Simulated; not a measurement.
# O_i (void) (−1) in a 54-atom cell of BP (F-43m)

Wanted: the geometry of O_i (void) at charge −1 in BP (F-43m), and the states that it brings. We take a cell of 54 host atoms with 1 O put in.

Program: an electronic-structure code. Level of theory: plane-wave PAW DFT, r2SCAN; relaxation and single points of a defect supercell at fixed charge in a uniform background. Results are calculated unless marked as measured.

## Step 1: The starting structure

The cell holds 55 atoms: 27 B, 27 P and 1 O. Its edges and angles: a = 9.623 Å, b = 9.623 Å, c = 9.623 Å, α = 60.0°, β = 60.0°, γ = 60.0°. It derives from BP (space group F-43m). Nearest the centre at fractional (0.750, 0.083, 0.750): O55 at 0.00 Å, B41 at 1.96 Å, B5 at 1.96 Å, B37 at 1.96 Å, B47 at 1.96 Å, P52 at 2.27 Å, P36 at 2.27 Å, P54 at 2.27 Å. The cell carries charge −1.

Structure file:

```xyz
55
Lattice="0.0000 6.8046 6.8046 6.8046 0.0000 6.8046 6.8046 6.8046 0.0000" Properties=species:S:1:pos:R:3 pbc="T T T"
B     0.0000    0.0000    0.0000
P     3.4023    3.4023    3.4023
B     2.2682    2.2682    0.0000
P     5.6705    5.6705    3.4023
B     4.5364    4.5364    0.0000
P     7.9386    7.9386    3.4023
B     2.2682    0.0000    2.2682
P     5.6705    3.4023    5.6705
B     4.5364    2.2682    2.2682
P     7.9386    5.6705    5.6705
B     6.8046    4.5364    2.2682
P    10.2068    7.9386    5.6705
B     4.5364    0.0000    4.5364
P     7.9386    3.4023    7.9386
B     6.8046    2.2682    4.5364
P    10.2068    5.6705    7.9386
B     9.0727    4.5364    4.5364
P    12.4750    7.9386    7.9386
B     0.0000    2.2682    2.2682
P     3.4023    5.6705    5.6705
B     2.2682    4.5364    2.2682
P     5.6705    7.9386    5.6705
B     4.5364    6.8046    2.2682
P     7.9386   10.2068    5.6705
B     2.2682    2.2682    4.5364
P     5.6705    5.6705    7.9386
B     4.5364    4.5364    4.5364
P     7.9386    7.9386    7.9386
B     6.8046    6.8046    4.5364
P    10.2068   10.2068    7.9386
B     4.5364    2.2682    6.8046
P     7.9386    5.6705   10.2068
B     6.8046    4.5364    6.8046
P    10.2068    7.9386   10.2068
B     9.0727    6.8046    6.8046
P    12.4750   10.2068   10.2068
B     0.0000    4.5364    4.5364
P     3.4023    7.9386    7.9386
B     2.2682    6.8046    4.5364
P     5.6705   10.2068    7.9386
B     4.5364    9.0727    4.5364
P     7.9386   12.4750    7.9386
B     2.2682    4.5364    6.8046
P     5.6705    7.9386   10.2068
B     4.5364    6.8046    6.8046
P     7.9386   10.2068   10.2068
B     6.8046    9.0727    6.8046
P    10.2068   12.4750   10.2068
B     4.5364    4.5364    9.0727
P     7.9386    7.9386   12.4750
B     6.8046    6.8046    9.0727
P    10.2068   10.2068   12.4750
B     9.0727    9.0727    9.0727
P    12.4750   12.4750   12.4750
O     5.6705   10.2068    5.6705
```

Known beforehand: the electronic dielectric constant, 9.31, and the static one, 9.42, computed on the host (DFPT, PBEsol, on the r2SCAN cell), and a cell off the functional's own equilibrium shifts the ionic part.

The cell's shortest repeat is 9.6 Å.

Spin is on, and the cell's moment is fixed at 1 μB.

## Step 2: Geometry, r2SCAN

Each atom starts 0.05 Å or so off its site in a random direction: a symmetric start keeps its symmetry, and would miss off-centre moves and Jahn–Teller distortions. Forces are taken on a 2×2×2 shifted mesh. The cell holds 1 electron more than the neutral one, with a uniform background that keeps it neutral on the whole. The electron count is odd, so at least one spin is unpaired; this run locks the moment at 1 μB.

Contents of qm1_M1.relax/input.yaml:

```yaml
crystal:
  lattice:
    - [0.0, 2.26818541, 2.26818541]
    - [2.26818541, 0.0, 2.26818541]
    - [2.26818541, 2.26818541, 0.0]
  atoms:
    - { symbol: B, position: [0.0, 0.0, 0.0] }
    - { symbol: P, position: [0.75, 0.75, 0.75] }
  supercell: [3, 3, 3]
  defects: [{ interstitial: { symbol: O, position: [0.75, 0.083333, 0.75] } }]
total_charge: -1
basis:
  ecutwfc: 500
  xc_grid: 2
hamiltonian:
  xc: r2scan
  pseudopotentials: { kind: paw, paw: { folder: soft_1 } }
kpoints:
  mp_grid: { grid: [2, 2, 2], shift: [0.5, 0.5, 0.5] }
magnetization:
  spin_polarized: true
  initial_magnetization: 1
  spin_locking: { lock_magnetization: hard }
scf:
  occupations: { method: fixed }
  max_iter: 100
output:
  forces: true
  charged_corrections: { epsilon: 9.31, static_epsilon: 9.42 }
relax:
  f_tol: 0.02
  max_steps: 80
  random_displacement: { amplitude: 0.05, seed: 9501 }
checkpoint:
  write: "../qm1_M1.relax.run"
  compress: false
  write_wavefunctions: true
  write_every: 100000
```

Command:

```console
$ dft run input.yaml --threads 4 --pin off --max-ram 7536MiB --backend cpu --events-out ev --progress --plain --runs-dir out
```

Numbers of over 12 decimals in the logs are rounded to 6 here.

What it wrote:

```text
[... repeated set-up lines and file paths are left out, and long positions are rounded to six places ...]
Warning: This run holds its total moment fixed (magnetization.spin_locking.lock_magnetization: hard) and mixes its density by anderson or broyden (scf.mixing.algorithm, typed or taken by auto). [...]
Engine: dft, aarch64-unknown-linux-gnu
Pseudopotentials: kind: paw
Pseudopotential: B, paw, valence charge 3, recommended cutoff 500 eV (meta_gga), soft_1/B.paw
Pseudopotential: P, paw, valence charge 5, recommended cutoff 500 eV (meta_gga), soft_1/P.paw
Pseudopotential: O, paw, valence charge 6, recommended cutoff 500 eV (meta_gga), soft_1/O.paw
Functional definition: r2SCAN
  parameter k0 = 0.174
  parameter k1 = 0.065
  parameter a1 = 4.9479
  exchange = r2scan_x(k0 = k0, k1 = k1, a1 = a1)
  correlation = r2scan_c
Crystal: 55 atoms, lattice volume = 630.129 Å³
Basis set: ecut = 500 eV, 16049 PW (Γ), exchange–correlation on 144×144×144 points (8 copies of the dense FFT grid, shifted against one another)
Bands: 167, of which v1, the nominal top of the filled ones, is band 112 counted from 1 (111 counted from 0)
Symmetry: 1 space group operations
k-points: 4 of 8 (time reversal used)
Non-local potential: B, projectors of the file, l = 0: 2, l = 1: 2, l = 2: 1
Non-local potential: P, projectors of the file, l = 0: 2, l = 1: 2, l = 2: 1
Non-local potential: O, projectors of the file, l = 0: 2, l = 1: 2, l = 2: 1
PAW form: soft (Blöchl's): semilocal exchange-correlation on the pseudo side does not see the compensation charge
PAW frozen core: B, regenerated for the run's functional (the file was generated under x = pbe(κ = 0.804, μ = 0.219515), c = pbe(β = 0.066725))
PAW frozen core: P, regenerated for the run's functional (the file was generated under x = pbe(κ = 0.804, μ = 0.219515), c = pbe(β = 0.066725))
PAW frozen core: O, regenerated for the run's functional (the file was generated under x = pbe(κ = 0.804, μ = 0.219515), c = pbe(β = 0.066725))
PAW one-centre angular grid: B, 302 points (default); XC on 223 of its mesh's 2233 points in the sphere
PAW one-centre angular grid: P, 302 points (default); XC on 160 Gauss nodes
PAW one-centre angular grid: O, 302 points (default); XC on 160 Gauss nodes
Initial density: superposition of atomic densities (chi_scale 0.1, normalization cell, long waves kept (reshape's long-wave potential 0.60 eV rms))
Starting moments: Σ|m| = 1 μB on 55 of 55 sites
Initial wavefunctions: pseudopotential atomic-orbital guess
Functional: x = r2scan, c = r2scan; τ floored in thin density (d = 2e-4 eV/Å³)
SCF iter   1: F=—  HF=-25316.464335 eV  |F-HF|=—  |Δ(HF+E_count)|=         —  Δρ=5.95e-2 (↑5.70e-2 ↓5.95e-2)  dr2=1.52e2  dr2_τ=1.93e0  dr2_m=1.97e-2  M=1.000 μB ∫|m|=1.000 μB  β_m=1.20  ethr=3.10e-3  ⟨swp⟩=6.0  Hψ=4894  notcnv=0  defer=406
preconditioner: auto → Resta (q_TF=auto, 2.295 Å⁻¹)  ε∞=4.6  [insulator: Δε(μ)=0.033 eV  Ē_g=11.647 eV  n_scr=136 (ndim 8)  ℏωp=22.1 eV  f_vac=0.000  ε∞_Penn≈4.6]
spin=Collinear: Resta preconditioning applied to the charge; magnetization (m = ρ↑ − ρ↓) channel mixes plain (no charge-response kernel on spin).
SCF iter   2: F=—  HF=-25303.970224 eV  |F-HF|=—  |Δ(HF+E_count)|=    1.25e1  Δρ=3.77e-2 (↑3.77e-2 ↓3.54e-2)  dr2=3.09e1  dr2_τ=8.28e-1  dr2_m=4.23e-2  M=1.000 μB ∫|m|=1.010 μB  β_m=1.20  ethr=3.10e-3  ⟨swp⟩=4.6  Hψ=3024  notcnv=0  defer=411  κ⁻¹=1.0e0(r=1)
SCF iter   3: F=—  HF=-25300.690585 eV  |F-HF|=—  |Δ(HF+E_count)|=    3.28e0  Δρ=2.42e-2 (↑2.42e-2 ↓2.33e-2)  dr2=1.34e1  dr2_τ=4.26e-2  dr2_m=4.45e-2  M=1.000 μB ∫|m|=1.054 μB  β_m=1.20  ethr=3.10e-3  ⟨swp⟩=3.5  Hψ=2349  notcnv=0  defer=414  κ⁻¹=2.0e-2(r=2)
SCF iter   4: F=—  HF=-25299.129560 eV  |F-HF|=—  |Δ(HF+E_count)|=    1.56e0  Δρ=1.14e-2 (↑1.14e-2 ↓8.78e-3)  dr2=2.48e0  dr2_τ=2.04e-2  dr2_m=3.43e-2  M=1.000 μB ∫|m|=1.255 μB  β_m=1.20  ethr=3.10e-3  ⟨swp⟩=4.0  Hψ=2366  notcnv=0  defer=400  κ⁻¹=3.3e-3(r=3)
SCF iter   5: F=—  HF=-25299.055049 eV  |F-HF|=—  |Δ(HF+E_count)|=   7.45e-2  Δρ=4.71e-3 (↑4.71e-3 ↓4.54e-3)  dr2=5.22e-1  dr2_τ=2.40e-3  dr2_m=1.12e-3  M=1.000 μB ∫|m|=1.196 μB  β_m=1.20  ethr=1.11e-3  ⟨swp⟩=3.2  Hψ=1836  notcnv=0  defer=426  κ⁻¹=1.3e-3(r=4)
SCF iter   6: F=—  HF=-25299.070259 eV  |F-HF|=—  |Δ(HF+E_count)|=   1.52e-2  Δρ=2.59e-3 (↑2.59e-3 ↓1.97e-3)  dr2=1.55e-1  dr2_τ=1.53e-3  dr2_m=1.37e-3  M=1.000 μB ∫|m|=1.152 μB  β_m=1.20  ethr=2.34e-4  ⟨swp⟩=3.5  Hψ=2112  notcnv=0  defer=428  κ⁻¹=1.7e-4(r=5)
SCF iter   7: F=—  HF=-25299.060936 eV  |F-HF|=—  |Δ(HF+E_count)|=   9.32e-3  Δρ=7.36e-4 (↑7.36e-4 ↓6.38e-4)  dr2=7.51e-3  dr2_τ=1.59e-4  dr2_m=2.06e-4  M=1.000 μB ∫|m|=1.162 μB  β_m=1.20  ethr=6.97e-5  ⟨swp⟩=3.8  Hψ=2006  notcnv=0  defer=428  κ⁻¹=2.6e-5(r=6)
SCF iter   8: F=—  HF=-25299.063108 eV  |F-HF|=—  |Δ(HF+E_count)|=   2.17e-3  Δρ=4.48e-4 (↑4.48e-4 ↓4.27e-4)  dr2=2.68e-3  dr2_τ=7.35e-5  dr2_m=1.41e-5  M=1.000 μB ∫|m|=1.171 μB  β_m=1.20  ethr=3.37e-6  ⟨swp⟩=3.4  Hψ=2078  notcnv=0  defer=428  κ⁻¹=2.8e-6(r=7)
SCF iter   9: F=—  HF=-25299.064140 eV  |F-HF|=—  |Δ(HF+E_count)|=   1.03e-3  Δρ=1.41e-4 (↑1.41e-4 ↓1.24e-4)  dr2=1.72e-4  dr2_τ=3.99e-6  dr2_m=1.57e-5  M=1.000 μB ∫|m|=1.173 μB  β_m=1.20  ethr=1.20e-6  ⟨swp⟩=2.5  Hψ=1863  notcnv=0  defer=428  κ⁻¹=5.7e-7(r=8)
SCF iter  10: F=—  HF=-25299.064326 eV  |F-HF|=—  |Δ(HF+E_count)|=   1.86e-4  Δρ=5.03e-5 (↑5.03e-5 ↓5.00e-5)  dr2=4.73e-5  dr2_τ=6.72e-7  dr2_m=1.30e-6  M=1.000 μB ∫|m|=1.170 μB  β_m=1.20  ethr=7.70e-8  ⟨swp⟩=2.8  Hψ=1866  notcnv=0  defer=428  κ⁻¹=2.0e-6(r=8)
SCF iter  11: F=—  HF=-25299.064333 eV  |F-HF|=—  |Δ(HF+E_count)|=   6.65e-6  Δρ=2.17e-5 (↑1.77e-5 ↓2.17e-5)  dr2=5.38e-6  dr2_τ=1.42e-7  dr2_m=1.54e-7  M=1.000 μB ∫|m|=1.170 μB  β_m=1.20  ethr=4.48e-9  ⟨swp⟩=3.0  Hψ=4365  notcnv=0  κ⁻¹=3.1e-7(r=8)
SCF iter  12: F=-25299.064333 eV  HF=-25299.064333 eV  |F-HF|=6.11e-8  |Δ(HF+E_count)|=   3.12e-7  Δρ=1.41e-5 (↑1.03e-5 ↓1.41e-5)  dr2=1.40e-6  dr2_τ=5.64e-8  dr2_m=6.14e-8  M=1.000 μB ∫|m|=1.170 μB  ethr=2.41e-9  ⟨swp⟩=4.9  Hψ=3242  notcnv=0
SCF 1 converged in 12 iterations: F = -25299.064333 eV  dr2 = 1.40e-6
  greatest PAW one-centre occupation: 0.906 electrons in one spin orbital (limit 2), on the O atom at site 54 (counted from 0), in its partial waves of l = 0
relax step   1: F+E_penalty+E_count = -25299.06433277 eV  Δ(F+E_penalty+E_count) = +0.000e0 eV  max|allowed force component| = 2.269e0 eV/Å  Δτ_max = 0.0000 Å  (12 SCF iters, dr2 threshold 1.00e-5 eV, accepted)
[... the SCF cycles and remarks between the steps are left out from here to the last step ...]
[...]
SCF iter   4: F=—  HF=-25305.370678 eV  |F-HF|=—  |Δ(HF+E_count)|=   4.70e-5  Δρ=6.78e-5 (↑6.78e-5 ↓6.75e-5)  dr2=6.54e-5  dr2_τ=4.88e-7  dr2_m=1.21e-8  M=1.000 μB ∫|m|=1.028 μB  β_m=1.20  ethr=2.19e-7  ⟨swp⟩=2.0  Hψ=1845  notcnv=0  defer=427  κ⁻¹=8.9e-4(r=3)
SCF iter   5: F=—  HF=-25305.370475 eV  |F-HF|=—  |Δ(HF+E_count)|=   2.03e-4  Δρ=1.50e-5 (↑1.50e-5 ↓1.50e-5)  dr2=3.67e-6  dr2_τ=5.53e-8  dr2_m=1.31e-8  M=1.000 μB ∫|m|=1.028 μB  β_m=1.20  ethr=2.93e-8  ⟨swp⟩=2.0  Hψ=1893  notcnv=0  defer=426  κ⁻¹=1.2e-4(r=4)
SCF iter   6: F=—  HF=-25305.370476 eV  |F-HF|=—  |Δ(HF+E_count)|=   1.02e-6  Δρ=8.67e-6 (↑8.61e-6 ↓8.67e-6)  dr2=1.18e-6  dr2_τ=1.32e-8  dr2_m=1.70e-9  M=1.000 μB ∫|m|=1.028 μB  β_m=1.20  ethr=1.65e-9  ⟨swp⟩=2.5  Hψ=1865  notcnv=0  defer=426  κ⁻¹=2.4e-5(r=5)
SCF iter   7: F=—  HF=-25305.370477 eV  |F-HF|=—  |Δ(HF+E_count)|=   5.08e-7  Δρ=2.46e-6 (↑2.46e-6 ↓2.29e-6)  dr2=1.08e-7  dr2_τ=1.39e-9  dr2_m=2.69e-9  M=1.000 μB ∫|m|=1.028 μB  β_m=1.20  ethr=5.29e-10  ⟨swp⟩=2.0  Hψ=1845  notcnv=0  defer=426  κ⁻¹=2.6e-6(r=6)
SCF iter   8: F=—  HF=-25305.370477 eV  |F-HF|=—  |Δ(HF+E_count)|=   5.42e-8  Δρ=1.30e-6 (↑1.18e-6 ↓1.30e-6)  dr2=2.53e-8  dr2_τ=2.75e-10  dr2_m=5.08e-10  M=1.000 μB ∫|m|=1.028 μB  β_m=1.20  ethr=4.48e-11  ⟨swp⟩=4.6  Hψ=3606  notcnv=0  κ⁻¹=1.2e-6(r=7)
SCF iter   9: F=-25305.370477 eV  HF=-25305.370477 eV  |F-HF|=4.87e-10  |Δ(HF+E_count)|=   5.74e-9  Δρ=6.19e-7 (↑6.19e-7 ↓5.65e-7)  dr2=6.41e-9  dr2_τ=4.92e-11  dr2_m=1.25e-10  M=1.000 μB ∫|m|=1.028 μB  ethr=1.14e-11  ⟨swp⟩=3.6  Hψ=3104  notcnv=0
SCF 15 converged in 9 iterations: F = -25305.370477 eV  dr2 = 6.41e-9
relax step  15: F+E_penalty+E_count = -25305.37047656 eV  Δ(F+E_penalty+E_count) = -5.946e-4 eV  max|allowed force component| = 1.162e-2 eV/Å  Δτ_max = 0.0354 Å  (9 SCF iters, accepted)
NSCF: frozen V_eff on 4 k-points
the band table was solved once a step of the walk had ended and its energy, with any forces and stress, was formed, with the checks that follow a solve (8025 applications of the Hamiltonian). They found nothing against the state; [...]
iter 1 solved again at ethr=2.87e-12 eV; its pass at ethr=3.10e-3 eV (dr2=6.40e-9 eV) is discarded
SCF iter   1: F=—  HF=-25305.370477 eV  |F-HF|=—  |Δ(HF+E_count)|=         —  Δρ=6.18e-7 (↑6.18e-7 ↓5.65e-7)  dr2=6.40e-9  dr2_τ=4.91e-11  dr2_m=1.23e-10  M=1.000 μB ∫|m|=1.028 μB  β_m=1.20  ethr=2.87e-12  ⟨swp⟩=1.1  Hψ=3737  notcnv=0
SCF iter   2: F=-25305.370477 eV  HF=-25305.370477 eV  |F-HF|=7.93e-10  |Δ(HF+E_count)|=  6.62e-10  Δρ=4.37e-7 (↑4.27e-7 ↓4.37e-7)  dr2=3.49e-9  dr2_τ=2.57e-11  dr2_m=8.73e-12  M=1.000 μB ∫|m|=1.028 μB  ethr=2.87e-12  ⟨swp⟩=2.4  Hψ=2263  notcnv=0
SCF 16 converged in 2 iterations: F = -25305.370477 eV  dr2 = 3.49e-9
NSCF: frozen V_eff on 4 k-points
the band table was solved once a step of the walk had ended and its energy, with any forces and stress, was formed, with the checks that follow a solve (4913 applications of the Hamiltonian). They found nothing against the state; [...]
SCF converged after 2 iterations
Stability not checked: this state was not tested for a lower state beside it, because the mixer in use, unlike msr1, does not test its closes by its own steps (another_mixer; see scf.mixing.algorithm and scf.lower_state_search)
Magnetization: 1.0000 μB (112.0000 up, 111.0000 down)
Absolute magnetization: 1.0296 μB (∫|ρ↑−ρ↓|, with the PAW one-centre terms)
Spin contamination: 0.0007 ħ² per cell (⟨S²⟩ above its minimum at these occupations)
Per-site moments (μB) at R_I (Å): [(0.00360484, 0.782828), (0.00375651, 0.806755), (0.00515234, 0.807635), [... 52 left out ...]
Free energy (F): -25305.370477 eV
Harris-Foulkes:  -25305.370477 eV  (|F-HF|=7.93e-10)
Internal energy: -25305.370477 eV  (E = F + TS)
E sigma→0 (E₀):  -25305.370477 eV
Fermi energy:    11.025110 (↑ 11.100593, ↓ 9.053714) eV
--- Per-component energies (eV) ---
  E_band       = 524.957819
  E_kinetic    = 3470.256532
  E_local      = -2187.104246  (includes V_loc(G=0)·N_el)
  E_nonlocal   = 1106.538367
  E_hartree    = 694.034354
  E_xc         = -2828.784603
  E_vxc        = -3069.955513  (∫ρ·V_xc dr)
  E_paw        = -17599.574859  (= ΣΔE_a)
  E_vpaw       = -324.404035  (= ΣTr[D̂ρ^β])
  E_aug_tail   = 0.000290  (compensation charges beyond the density's cutoff)
  E_vtau       = 141.557731  (kinetic-family band-sum trace: ∫τ·v_τ [+ j·A + Jᵃ·Aᵃ] dr)
  E_ewald      = -7957.753689
  E_core_change = -2.982622  (= ΣΔE_core)
  E_smearing   = -0.000000  (= −TS)
  E_closure    = -0.000000  (closes the sum)
  E_deformation_potential = -16.403141  (in the stress; not in F)
  Σ components = -25305.370477   (vs F -25305.370477, Δ=0.00e0)
--- Forces (eV/Å), atoms counted from 1 ---
  atom   1  B      0.00007195    -0.00087385    -0.00725371
  atom   2  P     -0.00592882     0.00146042     0.00136514
  [... 2 atoms left out ...]
  atom   5  B      0.00811989    -0.00192188    -0.00191258
  [... 16 atoms left out ...]
  atom  22  P     -0.00085111    -0.00005928     0.00020656
  [... 1 atom left out ...]
  atom  24  P     -0.00167656     0.00089669     0.00203891
  [... 11 atoms left out ...]
  atom  36  P      0.00719309    -0.00028068     0.00170497
  atom  37  B      0.01051394    -0.01153041    -0.00752145
  [... 3 atoms left out ...]
  atom  41  B      0.00439568     0.00940956    -0.00042698
  [... 5 atoms left out ...]
  atom  47  B      0.00414753    -0.00311703     0.00169124
  [... 4 atoms left out ...]
  atom  52  P     -0.00454066    -0.00563619     0.00050932
  [... 1 atom left out ...]
  atom  54  P      0.00225020     0.00071673     0.00161157
  atom  55  O     -0.00902530     0.00721984     0.00167213
  max |Σ_I F_I| component: 4.88e-3 eV/Å
--- Charged-cell corrections in eV (Makov–Payne, q = -1.000 e, ε = 9.420) ---
  F (periodic)     = -25305.370477  (uncorrected; the corrections below are reported, never added to it)
  E_corr1          = +0.257494  (monopole, q²α_M/2εL)
  F Makov-Payne    = -25305.112982  (F + E_corr1; no measured alignment; for a localised charge, not one spread in a band: unchecked)
  no potential alignment in this run, which stands beside a crystal: run the host's input off dft write-host-input, and read the two finished runs by dft place-levels (neither reads a slab, a wire or a sheet, whose cell leaves a vacuum)
--- Band table (eV; the first three rows and the last of 8) ---
  k-point 0 ↑: bands = ["-14.0056", "-6.8244", "-5.8761", "-5.5224", [... 159 left out ...] "16.1153", "16.2261", "16.7432", "16.7977"]
  k-point 1 ↑: bands = ["-14.0056", "-6.5130", "-6.1648", "-5.8926", [... 159 left out ...] "15.8484", "15.8914", "15.9464", "15.9849"]
  [... further k-points left out ...]
--- Relaxed structure (15 steps of the walk, 13 accepted, 0 SCFs on fresh bases) ---
  F+E_penalty+E_count = -25305.37047656 eV   max|allowed force component| = 1.162e-2 eV/Å
  atoms:
    - { symbol: B, position: [-0.000663, 0.001606, -0.001142] }
    - { symbol: P, position: [0.247754, 0.251130, 0.248851] }
    [... 2 atoms left out ...]
    - { symbol: B, position: [0.023861, -0.002232, 0.649862] }
    [... 16 atoms left out ...]
    - { symbol: P, position: [0.581197, 0.250036, 0.584112] }
    [... 1 atom left out ...]
    - { symbol: P, position: [0.569299, 0.258739, 0.919071] }
    [... 11 atoms left out ...]
    - { symbol: P, position: [0.554833, 0.921908, 0.920592] }
    - { symbol: B, position: [0.621999, 0.014321, 0.007575] }
    [... 3 atoms left out ...]
    - { symbol: B, position: [0.662431, 0.001089, 0.669747] }
    [... 5 atoms left out ...]
    - { symbol: B, position: [0.666805, 0.329833, 0.668828] }
    [... 4 atoms left out ...]
    - { symbol: P, position: [0.916319, 0.917862, 0.585131] }
    [... 1 atom left out ...]
    - { symbol: P, position: [0.969956, 0.899926, 0.894105] }
    - { symbol: O, position: [0.785841, -0.042417, 0.901224] }
```

Elapsed: 15 min, on 4 threads of Arm Neoverse V1, shared host; peak memory 3.6 GiB.

Relaxation path:

| step | energy less that of the first step (eV) | largest force component (eV/Å) |
| --- | --- | --- |
| 1 | 0.0000 | 2.2695 |
| 2 | -1.2043 | 1.0506 |
| 3 | -1.7729 | 1.4170 |
| 4 | -2.1228 | 1.5174 |
| 5 | -2.5167 | 0.9049 |
| 6 | -3.3978 | 2.5936 |
| 7 | -4.9345 | 2.4879 |
| 8 | -5.9925 | 1.5058 |
| 9 | -5.8110 | 3.0912 |
| 10 | -6.2540 | 0.5390 |
| 11 | -6.2992 | 0.1613 |
| 12 | -6.2938 | 0.3554 |
| 13 | -6.3037 | 0.0600 |
| 14 | -6.3055 | 0.0436 |
| 15 | -6.3061 | 0.0116 |

Relaxation steps 9, 12 were tried and not accepted.

The atoms that moved most (Å, from the sites as typed, ahead of the random displacement, the mean shift of all atoms taken out):

| atom | dx | dy | dz | length |
| --- | --- | --- | --- | --- |
| O55 | 0.175 | 1.269 | -0.598 | 1.413 |
| P54 | -0.266 | 0.205 | 0.263 | 0.426 |
| B37 | 0.151 | -0.256 | -0.192 | 0.354 |
| P36 | 0.064 | -0.171 | -0.144 | 0.233 |
| B5 | -0.128 | 0.044 | 0.161 | 0.210 |
| B19 | 0.030 | -0.126 | -0.089 | 0.157 |
| P16 | -0.098 | -0.002 | 0.099 | 0.139 |
| P24 | 0.078 | -0.083 | -0.022 | 0.116 |

The largest force component ends at 0.0116 eV/Å, within the tolerance of 0.02 eV/Å. The energy fell by 6.31 eV, counted from the randomly displaced start.

Neighbours of O55 at the end:

| atom | distance (Å) |
| --- | --- |
| B37 | 1.384 |
| P54 | 1.544 |
| P36 | 2.319 |
| B5 | 2.378 |
| P24 | 2.621 |
| B13 | 2.633 |
| B41 | 2.786 |
| P52 | 2.800 |
| P32 | 2.850 |

Among the bonds that opened: P54–B37 1.96 to 2.73 Å.

Among the atoms that came to bonding distance: B37–O55 1.38 Å (from 1.96); P54–O55 1.54 Å (from 2.27).

(Part 1 of 2 ends here.)

[Logs are printed without paths, hosts, clocks, repeated set-up lines and the standing remarks that a program may print on its own settings, such as how far it seeks lower states.]

[Hosts, paths, dates, database ids (printed as entryN), source tags and the programs' standing remarks are cut or masked in the printed files.]

[A defect's name tells the site on which it was built; relaxed atoms can leave that site.]

[For some hosts the program warned that the k-mesh of the response run may be too coarse for force constants and the static dielectric constant; such warnings are not shown here.]
